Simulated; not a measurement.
# Band gap of MoS2 (layers cut from the bulk crystal) from density functionals to GW

Wanted: a ladder of band gaps for MoS2 (layers cut from the bulk crystal), from density functionals to G0W0.

Calculated with an electronic-structure code; density functionals, hybrids and G0W0, plane waves, PAW.

## Step 1: The starting structure

The cell holds 6 atoms: 4 S and 2 Mo. Cell: a = 3.116 Å, b = 3.116 Å, c = 41.100 Å, α = 90.0°, β = 90.0°, γ = 120.0°. It derives from MoS2. Regions: layer 1, 3 atoms (2 S and 1 Mo); layer 2, 3 atoms (2 S and 1 Mo). Vacuum lies along c.

The structure was relaxed with PBEsol-D3(BJ). In the band run's own cell and settings the largest force is 0.10 eV/Å. The runs that relaxed it are not among those shown. The default PAW set here is soft_2. Its files were made with PBE. The Coulomb interaction is cut off across the vacuum.

## Step 2: PBEsol on the 9×9×1 mesh

Levels along a band path and on the mesh show where this functional puts the band edges.

This step: DFT, PBEsol, plane waves, PAW.

Contents of input.yaml:

```yaml
crystal:
  lattice:
    - [3.1159354134, 0.0, 0.0]
    - [-1.5579677067, 2.6984792245, 0.0]
    - [0.0, 0.0, 41.1]
  atoms:
    - { symbol: S, position: [0.75, 0.25, 0.3913035807] }
    - { symbol: Mo, position: [0.0833333333, 0.9166666667, 0.4293211698] }
    - { symbol: S, position: [0.75, 0.25, 0.4673199411] }
    - { symbol: S, position: [0.0833333333, 0.9166666667, 0.5326951637] }
    - { symbol: Mo, position: [0.4166666667, 0.5833333333, 0.5706364349] }
    - { symbol: S, position: [0.0833333333, 0.9166666667, 0.6086964193] }
  periodic: [true, true, false]
kpoints:
  mp_grid: { grid: [9, 9, 1] }
  band_path:
    path:
      - [0, 0, 0]
      - [0.5, 0, 0]
      - [0.3333333333333, 0.3333333333333, 0]
      - [0, 0, 0]
    npoints: 10
hamiltonian:
  xc: pbesol
scf:
  occupations: { method: fermi_dirac, width: 0.02 }
  n_extra_bands: 6
output:
  eigenvalues: true
  forces: true
  stress: true
  write_density: true
  write_potential: true
  elf: true
  volumetric_format: npy
```

The run is started by

```sh
$ dft run input.yaml --threads 3 --pin off --max-ram 92160MiB --backend cuda --events-out ev --progress --plain --runs-dir out --devices 1 --max-vram 13GiB
```

Numbers of over 12 decimals in the logs are rounded to 6 here.

Output:

```text
scf.n_extra_bands = 6 over 26 filled bands (N_el = 52.0): the run solves 32 bands
GPUs: using 1 of 1 available (devices: 1).
Engine: dft, x86_64-unknown-linux-gnu
Pseudopotentials: kind: paw
Pseudopotential: S, paw, valence charge 6, recommended cutoff 420 eV (normal), S.paw
Pseudopotential: Mo, paw, valence charge 14, recommended cutoff 420 eV (normal), Mo.paw
Functional definition: PBEsol
  exchange = pbesol_x
  correlation = pbesol_c
device memory: the entry about to start is reckoned to put 3.0 GiB on a device that reports 42.8 GiB free (of which the cap on the GPU budget leaves the run 13.0 GiB)
GPU FFT provider: cuFFT
GPU libraries: cuBLAS 13.8.2, cuFFT 12.4.0, cuSOLVER 12.3.4
Crystal: 6 atoms, lattice volume = 345.581 Å³
Basis set: ecut = 420 eV, 6701 PW (Γ), exchange–correlation on 48×48×576 points (8 copies of the dense FFT grid, shifted against one another)
Bands: 32, of which v1, the nominal top of the filled ones, is band 26 counted from 1 (25 counted from 0)
Symmetry: 6 space group operations
Space group: P3m1 (ITA 156), of the structure as read, at distance tolerance 7.0e-5 Å
k-points: 12 of 81 (time reversal used)
Non-local potential: S, projectors of the file, l = 0: 2, l = 1: 2, l = 2: 2
Non-local potential: Mo, projectors of the file, l = 0: 3, l = 1: 2, l = 2: 2, l = 3: 1
PAW form: soft (Blöchl's): semilocal exchange-correlation on the pseudo side does not see the compensation charge
PAW frozen core: S, regenerated for the run's functional, and the local potential with it (the file was generated under x = pbe(κ = 0.804, μ = 0.219515), c = pbe(β = 0.066725))
PAW frozen core: Mo, regenerated for the run's functional, and the local potential with it (the file was generated under x = pbe(κ = 0.804, μ = 0.219515), c = pbe(β = 0.066725))
PAW one-centre angular grid: S, 110 points (default); XC on 64 Gauss nodes
PAW one-centre angular grid: Mo, 590 points (default); XC on 64 Gauss nodes
Initial density: superposition of atomic densities (neutral atoms: chi_scale 0, normalization atom), corrected by the library's trained network
Initial wavefunctions: pseudopotential atomic-orbital guess
GPU buffer pool allocated for 165888 grid points (all kernels)
GPU transforms: local potential and band sums: pruned to the plane-wave sphere, on 24×24×288
Functional: x = pbesol(κ = 0.804, μ = 0.123457), c = pbesol(β = 0.046)
SCF iter   1: F=—  HF=-13340.256345 eV  |F-HF|=—  |Δ(HF+E_count)|=         —  Δρ=4.00e-3  dr2=1.22e-1  ethr=1.77e-3  ⟨swp⟩=15.8  Hψ=3171  notcnv=0
preconditioner: auto → Resta (q_TF=auto, 1.990 Å⁻¹)  ε∞=3.3  [insulator: Δε(μ)=1.033 eV  Ē_g=7.937 eV  σ=0.020 eV  W_gap=1.00  n_scr=26 (ndim 8)  ℏωp=12.0 eV  f_vac=0.694  D(μ)=0.00/eV (n_scr^D=0)  ε∞_Penn≈3.3  vacuum switching on, ρ_ref=4.6e-3 e/Å³]
SCF iter   2: F=—  HF=-13340.263680 eV  |F-HF|=—  |Δ(HF+E_count)|=   7.34e-3  Δρ=2.77e-3  dr2=1.08e-1  ethr=2.35e-4  ⟨swp⟩=4.7  Hψ=987  notcnv=0  defer=12
SCF iter   3: F=—  HF=-13340.254042 eV  |F-HF|=—  |Δ(HF+E_count)|=   9.64e-3  Δρ=1.58e-3  dr2=3.73e-3  ethr=2.08e-4  ⟨swp⟩=3.2  Hψ=701  notcnv=0  defer=12
SCF iter   4: F=—  HF=-13340.257800 eV  |F-HF|=—  |Δ(HF+E_count)|=   3.76e-3  Δρ=7.58e-4  dr2=4.65e-3  ethr=7.16e-6  ⟨swp⟩=3.6  Hψ=996  notcnv=0  defer=12
SCF iter   5: F=—  HF=-13340.257255 eV  |F-HF|=—  |Δ(HF+E_count)|=   5.45e-4  Δρ=2.43e-4  dr2=7.44e-4  ethr=7.16e-6  ⟨swp⟩=2.5  Hψ=576  notcnv=0  defer=12
SCF iter   6: F=—  HF=-13340.257257 eV  |F-HF|=—  |Δ(HF+E_count)|=   1.85e-6  Δρ=1.09e-4  dr2=1.39e-4  ethr=1.43e-6  ⟨swp⟩=3.0  Hψ=785  notcnv=0  defer=12
SCF iter   7: F=—  HF=-13340.257238 eV  |F-HF|=—  |Δ(HF+E_count)|=   1.85e-5  Δρ=6.02e-5  dr2=7.14e-5  ethr=2.66e-7  ⟨swp⟩=2.8  Hψ=663  notcnv=0  defer=12
SCF iter   8: F=—  HF=-13340.257385 eV  |F-HF|=—  |Δ(HF+E_count)|=   1.47e-4  Δρ=3.10e-5  dr2=1.01e-5  ethr=1.37e-7  ⟨swp⟩=2.4  Hψ=522  notcnv=0  defer=12
SCF iter   9: F=—  HF=-13340.257386 eV  |F-HF|=—  |Δ(HF+E_count)|=   8.03e-7  Δρ=1.83e-5  dr2=3.83e-6  ethr=1.93e-8  ⟨swp⟩=2.9  Hψ=850  notcnv=0  defer=12
SCF iter  10: F=—  HF=-13340.257385 eV  |F-HF|=—  |Δ(HF+E_count)|=   4.44e-7  Δρ=7.97e-6  dr2=8.19e-7  ethr=7.36e-9  ⟨swp⟩=2.9  Hψ=635  notcnv=0  defer=12
SCF iter  11: F=-13340.257385 eV  HF=-13340.257385 eV  |F-HF|=3.11e-8  |Δ(HF+E_count)|=   3.69e-8  Δρ=2.00e-6  dr2=4.40e-8  ethr=1.92e-10  ⟨swp⟩=24.8  Hψ=6011  notcnv=0
SCF 1 converged in 11 iterations: F = -13340.257385 eV  dr2 = 4.40e-8
[...]
device memory: the entry about to start is reckoned to put 3.9 GiB on a device that reports 37.9 GiB free (of which the cap on the GPU budget leaves the run 13.0 GiB)
NSCF: frozen V_eff on 31 k-points
WARN: The output density's exchange-correlation potential varies sharply where the density is thin. Do not read a vacuum level from v_tot or v_xc, or from such a field of the output density. On a cell that repeats whose density bears no net charge and no dipole along the vacuum's axis use v_es (v_loc + v_h of the components); under efield.dipole_correction with no amplitude use v_es + v_field, which holds any externa [...]
SCF converged after 11 iterations
Free energy (F): -13340.257385 eV
Harris-Foulkes:  -13340.257385 eV  (|F-HF|=3.11e-8)
Internal energy: -13340.257385 eV  (E = F + TS)
E sigma→0 (E₀):  -13340.257385 eV
Fermi energy:    -4.713171 eV
--- Per-component energies (eV) ---
  E_band       = -1154.594038
  E_kinetic    = 1316.571232
  E_local      = -197259.678376  (includes V_loc(G=0)·N_el)
  E_nonlocal   = 403.140245
  E_hartree    = 97753.157570
  E_xc         = -752.920583
  E_vxc        = -811.201632  (∫ρ·V_xc dr)
  E_paw        = -8624.024515  (= ΣΔE_a)
  E_vpaw       = -309.717646  (= ΣTr[D̂ρ^β])
  E_aug_tail   = 0.000065  (compensation charges beyond the density's cutoff)
  E_ewald      = 93822.830583
  E_core_change = 0.666396  (= ΣΔE_core)
  E_smearing   = -0.000000  (= −TS)
  E_closure    = -0.000000  (closes the sum)
  Σ components = -13340.257385   (vs F -13340.257385, Δ=0.00e0)
--- Forces (eV/Å), atoms counted from 1 ---
  atom   1  S     -0.00000000     0.00000000    -0.07991019
  atom   2  Mo     0.00000000     0.00000000    -0.09775701
  atom   3  S      0.00000000     0.00000000    -0.03317265
  atom   4  S      0.00000000     0.00000000     0.03182020
  atom   5  Mo     0.00000000     0.00000000     0.10147568
  atom   6  S      0.00000000     0.00000000     0.07758822
  max |Σ_I F_I| component: 4.43e-5 eV/Å
--- 2D stress c σ (N/m, compression-positive) ---
        3.817437       0.000000       0.000000
        0.000000       3.817437       0.000000
        0.000000       0.000000       0.000000
  P = ½ c Tr σ = 3.8174 N/m
--- Band table (eV; the first three rows and the last of 12) ---
  k-point 0: bands = [... 22 lower, -7.3261, -7.1943, -6.3164, -5.2196, -3.1086, -3.1086, -2.9711, -2.9711, ... 2 higher]
  k-point 1: bands = [... 22 lower, -7.2451, -6.7746, -6.3386, -5.5760, -3.2867, -3.2615, -3.1609, -3.1114, ... 2 higher]
  k-point 2: bands = [... 22 lower, -7.4619, -6.9578, -6.6868, -6.4547, -3.9056, -3.5050, -3.4573, -3.2546, ... 2 higher]
  k-point 11: bands = [... 22 lower, -8.2942, -8.0269, -6.0089, -5.8768, -4.1069, -4.0043, -3.0633, -3.0045, ... 2 higher]
```

Run time: 12 s. Hardware: 1 × NVIDIA H100 80GB HBM3 (shared by 6 runs) with 3 threads of AMD EPYC 7R13 (Zen 3), shared host; peak memory 1 GiB.

This step gave:

* filled bands: 26
* gap: 0.9922 eV
* valence top at: Γ
* conduction bottom at: k = (0.167, 0.167, 0.000)
* least direct gap: 1.770 eV
* cell height: 41.10 Å
* thickness between outer atoms: 8.935 Å
* ionisation potential (top face): 5.278 eV
* electron affinity (top face): 4.286 eV

Over mesh and path the gap is 0.992 eV, from k = Γ to k = (0.167, 0.167, 0.000). The least direct gap found is 1.770 eV, at k = (0.333, 0.333, 0.000). On the 9×9×1 mesh alone the same run gives 1.063 eV, so that mesh misses an edge of PBEsol: 1.063 − 0.992 = +0.071 eV. The program's warnings for this run: xc potential rough in thin density.

## Step 3: PBEsol+SOC on the 9×9×1 mesh

This run has two-component orbitals with spin-orbit coupling.

This step: DFT, PBEsol with spin-orbit coupling, plane waves, PAW.

input.yaml, the sections that differ from step 2:

```yaml
kpoints:
  mp_grid: { grid: [9, 9, 1] }
  band_path:
    path:
      - [0.0, 0.0, 0.0]
      - [0.5, 0.0, 0.0]
      - [0.3333333333, 0.3333333333, 0.0]
      - [0.1666666667, 0.1666666667, 0.0]
    npoints: 1
scf:
  occupations: { method: fermi_dirac, width: 0.02 }
  n_extra_bands: 12
magnetization:
  noncollinear: true
  spin_orbit: true
output:
  eigenvalues: true
  forces: true
  stress: true
# crystal, hamiltonian: as in step 2
```

Output:

```text
[...]
GPUs: using 1 of 1 available (devices: 1).
[...]
non-collinear run that drives no moment, with spin-orbit: no starting moment large enough to seed its density (crystal.atoms[].spin), no starting occupations that ask for one, no magnetisation constraint and no magnetic field, so the semilocal B_xc is pinned to zero
[...]
GPU FFT provider: cuFFT
GPU libraries: cuBLAS 13.8.2, cuFFT 12.4.0, cuSOLVER 12.3.4
Crystal: 6 atoms, lattice volume = 345.581 Å³
Basis set: ecut = 420 eV, 6701 PW (Γ), exchange–correlation on 48×48×576 points (8 copies of the dense FFT grid, shifted against one another)
Bands: 64, of which v1, the nominal top of the filled ones, is band 52 counted from 1 (51 counted from 0)
Symmetry: 6 space group operations + 6 with time reversal
[...]
k-points: 12 of 81 (time reversal used)
[...]
atom   2  Mo    -0.00000000     0.00000000    -0.09779187
  atom   3  S      0.00000000     0.00000000    -0.03218911
  atom   4  S      0.00000000     0.00000000     0.03092293
  atom   5  Mo     0.00000000     0.00000000     0.10140225
  atom   6  S      0.00000000     0.00000000     0.07846536
  max |Σ_I F_I| component: 7.92e-6 eV/Å
--- 2D stress c σ (N/m, compression-positive) ---
        3.819653       0.000000       0.000000
        0.000000       3.819653       0.000000
        0.000000       0.000000       0.000000
  P = ½ c Tr σ = 3.8197 N/m
--- Band table (eV; the first three rows and the last of 12) ---
  k-point 0: bands = [... 48 lower, -6.3101, -6.3101, -5.2163, -5.2163, -3.1476, -3.1476, -3.0735, -3.0735, ... 8 higher]
  k-point 1: bands = [... 48 lower, -6.3363, -6.3306, -5.5749, -5.5720, -3.3072, -3.2978, -3.2489, -3.2474, ... 8 higher]
  k-point 2: bands = [... 48 lower, -6.6864, -6.6803, -6.4573, -6.4465, -3.9099, -3.9028, -3.5135, -3.5127, ... 8 higher]
  k-point 11: bands = [... 48 lower, -6.0790, -5.9467, -5.9361, -5.8035, -4.1101, -4.1083, -4.0069, -4.0051, ... 8 higher]
[key lines of the parts left out:]
SCF converged after 13 iterations
Magnetization: |M| = 0.0000 μB,  M = (+0.0000, +0.0000, +0.0000) μB
Free energy (F): -13342.567600 eV
Fermi energy:    -4.716138 eV
```

It took 11 s on 1 × NVIDIA H100 80GB HBM3 (shared by 6 runs) with 3 threads; peak memory 1.1 GiB; 13 s of CPU time.

Numbers from this step:

```yaml
gap: 0.9674 eV
valence_top_at: Γ
conduction_bottom_at: k = (0.167, 0.167, 0.000)
least_direct_gap: 1.693 eV
cell_height: 41.10 Å
thickness_between_outer_atoms: 8.935 Å
ionisation_potential_top_face: 5.275 eV
electron_affinity_top_face: 4.307 eV
```

Over mesh and listed points the gap is 0.967 eV, from k = Γ to k = (0.167, 0.167, 0.000). The least direct gap found is 1.693 eV, at k = (0.333, 0.333, 0.000). On the 9×9×1 mesh alone the same run gives 1.039 eV, so that mesh misses an edge of PBEsol+SOC: 1.039 − 0.967 = +0.072 eV. PBEsol+SOC against PBEsol: 0.967 − 0.992 = −0.025 eV, with the same mesh, set of files (read in its fully relativistic form for the spin-orbit run) and cutoff, and both edges at the same k points. The spin-orbit run sees mesh and listed points alone, so its gap is an upper bound: the coupling can move an edge off these points, the more so as this crystal has no centre of inversion, and the change over the zone, its sign included where it is small, is not known.

## Step 4: HSE06 on the 9×9×1 mesh

HSE06 mixes in a quarter of exact exchange at short range.

This step: DFT, HSE06, plane waves, PAW.

input.yaml, as its differences from that of step 3:

```diff
@@ -23,12 +23,7 @@
 hamiltonian:
-  xc: pbesol
+  xc: hse06
 scf:
-  occupations: { method: fermi_dirac, width: 0.02 }
-  n_extra_bands: 12
-magnetization:
-  noncollinear: true
-  spin_orbit: true
+  occupations: { method: fixed }
+  n_extra_bands: 6
 output:
   eigenvalues: true
-  forces: true
-  stress: true
```

Output:

```text
[...]
GPUs: using 1 of 1 available (devices: 1).
[...]
davidson cushion auto → on  (no smearing: the cushion is to keep the highest requested band from converging to the state above it; pin scf.eigensolver.cushion to override)
[...]
GPU FFT provider: cuFFT
GPU libraries: cuBLAS 13.8.2, cuFFT 12.4.0, cuSOLVER 12.3.4
Crystal: 6 atoms, lattice volume = 345.581 Å³
Basis set: ecut = 420 eV, 6701 PW (Γ)
[...]
k-point 0: bands = [... 22 lower, -7.9105, -7.8559, -6.7817, -5.6201, -2.7737, -2.7737, -2.6256, -2.6256, ... 2 higher]
  k-point 1: bands = [... 22 lower, -7.8608, -7.3892, -6.8224, -6.0092, -2.9889, -2.9194, -2.8213, -2.8170, ... 2 higher]
  k-point 2: bands = [... 22 lower, -8.1411, -7.6070, -7.2136, -6.9638, -3.6589, -3.2545, -3.1781, -2.9869, ... 2 higher]
  k-point 11: bands = [... 22 lower, -9.1113, -8.8289, -6.3900, -6.2573, -3.9932, -3.8935, -2.6390, -2.5919, ... 2 higher]
  the weakly bound empty levels are not read free of the cell's end (exact_exchange)
[key lines of the parts left out:]
Free energy (F): -13531.509727 eV
Fermi energy:    -5.620100 eV
```

Elapsed: 61 s, on 1 × NVIDIA H100 80GB HBM3 (shared by 6 runs) with 3 threads; peak memory 2.3 GiB.

This step gave:

- gap: 1.607 eV
- valence top at: Γ
- conduction bottom at: k = (0.167, 0.167, 0.000)
- least direct gap: 2.264 eV
- ionisation potential (top face): 5.678 eV
- electron affinity (top face): 4.071 eV
- exact-exchange fraction: 0.25

Over mesh and listed points the gap is 1.607 eV, from k = Γ to k = (0.167, 0.167, 0.000). The least direct gap found is 2.264 eV, at k = (0.333, 0.333, 0.000). On the 9×9×1 mesh alone the same run gives 1.627 eV, so that mesh misses an edge of HSE06: 1.627 − 1.607 = +0.020 eV. HSE06 against PBEsol: 1.607 − 0.992 = +0.615 eV, with the same mesh, files and cutoff, and both edges at the same k points.

[end of part 1 of 2]

[Paths, hosts, dates, memory and timing lines, banners, echoed tables and standing remarks are left out of the program output.]

[Logs are printed without paths, hosts, clocks, repeated set-up lines and the standing remarks that a program may print on its own settings, such as how far it seeks lower states.]

[Runs of the session that timed out or met a known fault of the program may be left out.]

[Cells called generated may have been cut or substituted from an entry of the Crystallography Open Database or the Materials Project.]

[Hosts, paths, dates, database ids (printed as entryN), source tags and the programs' standing remarks are cut or masked in the printed files.]
